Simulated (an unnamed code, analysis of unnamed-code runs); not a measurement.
# BN (F-43m):Ca_B, thermodynamic levels from a 216-atom cell, part 2 of 2

Aim: at which Fermi levels does Ca_B in BN (F-43m) change its charge? The model is a cell of 216 host atoms with 1 B taken out and 1 Ca put in.

unnamed code; place-levels on r2SCAN runs: charge-transition levels and formation energies with image-charge correction and potential alignment at the atomic sites.

So far: The structure; What was run first.

### Step 3. Placing the levels, r2SCAN

A charged cell interacts with its images and the background, and its potential has another zero than the host's. place-levels removes the first by a point-charge model, screened by the static dielectric constant since the ions have relaxed around the charge, and the second by comparing potentials at atoms far from the defect.

The host is a run of the defect-free crystal in the same cutoffs, grids and k-points, so that basis and sampling errors cancel in part in the differences. Its band edges come from a run of the primitive cell that searches the zone for them. Chemical potentials are energies per atom of B (alpha-rhombohedral (B12)) and Ca (fcc), run with the same functional and cutoff.

levels.point.yaml reads:

```yaml
host:
  run: host.point.run
  levels_from: { run: edges.point.run }
states: [q0_M1.point.run, qm1.point.run]
geometry_from:
  q0_M1.point.run: q0_M1.relax_smeared.run
  qm1.point.run: qm1.relax_smeared.run
chemical_potentials:
  B:
    energy: -156.553983
    dataset: "<sha256 of the dataset>"
  Ca:
    energy: -1821.672321
    dataset: <sha256 of the dataset>
epsilon: 4.63
static_epsilon: 6.92
vertical:
  - { from: qm1.point.run, to: qm1.point_neutral.run }
```

Run with:

```
$ dft place-levels levels.point.yaml -- --threads 12 --pin off --max-ram 56524MiB --backend cuda --max-vram 157GiB
```

The log of the run:

```text
[... repeated set-up lines and file paths are left out, and long positions are rounded to six places ...]
(0/-1) 1.023 eV above the valence edge, 3.980 eV under the conduction edge
formation energy of charge 0: +11.292 eV with the Fermi level at the valence edge
formation energy of charge -1: +12.315 eV with the Fermi level at the valence edge
vertical -1 to 0: no energy, since no alignment is typed
  the change from vertical[0].from (qm1.point.run) to vertical[0].to (qm1.point_neutral.run): by its potential at epsilon 4.63 it stands at 0.500 0.500 0.667, with an rms radius of about 3.4 Å (2.0 2.0 2.0 Å across the planes of the cell's vectors); [...]
  edges by r2scan of host.levels_from (edges.point.run), its mesh sampled to repeats of 33.18 Å (the valence edge -0.004 eV and the conduction edge -0.001 eV from those of the host's own run), gap 5.003 eV; the host is sampled to repeats of 10.83 Å
  the defect's cells are sampled to repeats of 10.83 Å, like sampling
  charge 0: +0.015 eV for its dipole among its images, +0.000 omitted
  charge -1: -60393.9251 eV with its correction of +0.117 eV, at epsilon 6.92, aligned at sites: +0.1558 eV, mean over 93 atomic sites at or beyond 5.41 Å from the defect at [0.5000, 0.5000, 0.6667], with +0.000000 for the charge's moments and without [...]
  of states[0] (q0_M1.point.run): its only k-point is the zone centre, where a defect's energies can be off by tenths of an eV or more: see "From the zone centre to a mesh" in the quickstart; stability_check_not_made
  of states[1] (qm1.point.run): it parts from the run at its places by a charge that spreads by about 2 Å along one vector (1.9 Å or more is wide), by its potential at epsilon 4.63, taken for that of held ions (one typed too small widens it), where the cell [...]
  of vertical[0].from (qm1.point.run): its only k-point is the zone centre, where a defect's energies can be off by tenths of an eV or more: see "From the zone centre to a mesh" in the quickstart; [...]
  vertical[0].to (qm1.point_neutral.run): levels filled in part (TS 0.019 eV): its energy is of no whole electron's
  of vertical[0].to (qm1.point_neutral.run): its only k-point is the zone centre, where a defect's energies can be off by tenths of an eV or more: see "From the zone centre to a mesh" in the quickstart; stability_check_not_made
```

Wall time 0.64 s (12 threads of Arm Neoverse V2, shared host).

Levels between the charges placed, in eV above the valence top:

```csv
,gap (eV),(0/−1)
r2SCAN,5.00,1.02
```

Corrections by state:

```csv
charge,moment (μB),image terms and alignment (eV),band filling (eV),ε used,"over the lowest of its charge, as the program ranks them, band filling apart (eV)"
0,1.0,0.015,-,-,0.000
−1,0.0,0.117,-,6.92,0.000
```

The charged structures listed were also run neutral, and place-levels reads from each pair, by the potential or the spins, how wide the charge is by which they differ; that can be the carrier of either run.

```csv
charge,rms radius (Å),spread where it is widest against the cell (Å),wide from (Å),reading
−1,3.4,1.97,1.88,wide
```

The neutral runs of these pairs need not share the spin of the lowest neutral state, and very wide values only mean spread over the cell.

From the program's caveats on the states, each cut to its opening words:

- charge 0 (1 μB), −1: its only k-point is the zone centre, where a defect's energies can be off by tenths of an eV or more
- charge 0 (1 μB): flagged: stability check not made
- charge −1: it parts from the run at its places by a charge that spreads by about 2 Å along one vector (1.9 Å or more is wide), by its potential at epsilon 4.63, taken for [...]

Chemical potentials of the elements' reference phases, run alike. Formation energies (elemental references), with the Fermi level at the valence top and at the conduction bottom (gap 5.00 eV):

```csv
charge,at valence top (eV),at conduction bottom (eV),correction included (eV)
0,11.29,11.29,0.01
−1,12.31,7.31,0.12
```

Fermi level (eV), lowest formation energy (eV) and a bar from the least value:
```
     0.00      11.29 ##############################
     0.45      11.29 ##############################
     0.91      11.29 ##############################
     1.36      10.95 ###########################
     1.82      10.50 ########################
     2.27      10.04 #####################
     2.73       9.58 #################
     3.19       9.13 ##############
     3.64       8.68 ##########
     4.09       8.22 #######
     4.55       7.77 ###
     5.00       7.31
```

### Step 4. What came out

- gap of the host: 5.00 eV (r2SCAN)
- level (0/minus 1): 1.02 eV above the valence top
- lowest of the charges placed, just above the valence top (0.02 eV): 0
- lowest of the charges placed, just below the conduction bottom (0.02 eV): −1
- lowest formation energy at mid-gap of the charges run, elemental references: 9.81 eV

Of the charges placed (−1 and 0), the lowest changes at 1.02 eV (0/−1) above the valence top, in a gap of 5.00 eV. Charges above 0 and below −1 were not placed, so these runs say nothing of levels that involve them. States placed: 0 at 1 μB; −1 at 0 μB. Other spin states or structures, where not listed, weren't placed. Ca is taken at its element; compounds, which aren't counted here, bound the chemical potentials and would shift these formation energies. What this leaves open: r2SCAN makes the gap too small and tends to spread out bound carriers; where a gas molecule sets a chemical potential or the host's formation energy, its binding is uncorrected.

[Logs are printed without paths, hosts, clocks, repeated set-up lines and the standing remarks that a program may print on its own settings, such as how far it seeks lower states.]

[Hosts, paths, dates, database ids (printed as entryN), source tags and the programs' standing remarks are cut or masked in the printed files.]

[Where a table of states has a column of steps, it counts the stored structures, which are thinned; the runs took as many ionic steps or more.]

[A defect's name tells the site on which it was built; relaxed atoms can leave that site.]

[For some hosts the program warned that the k-mesh of the response run may be too coarse for force constants and the static dielectric constant; such warnings are not shown here.]
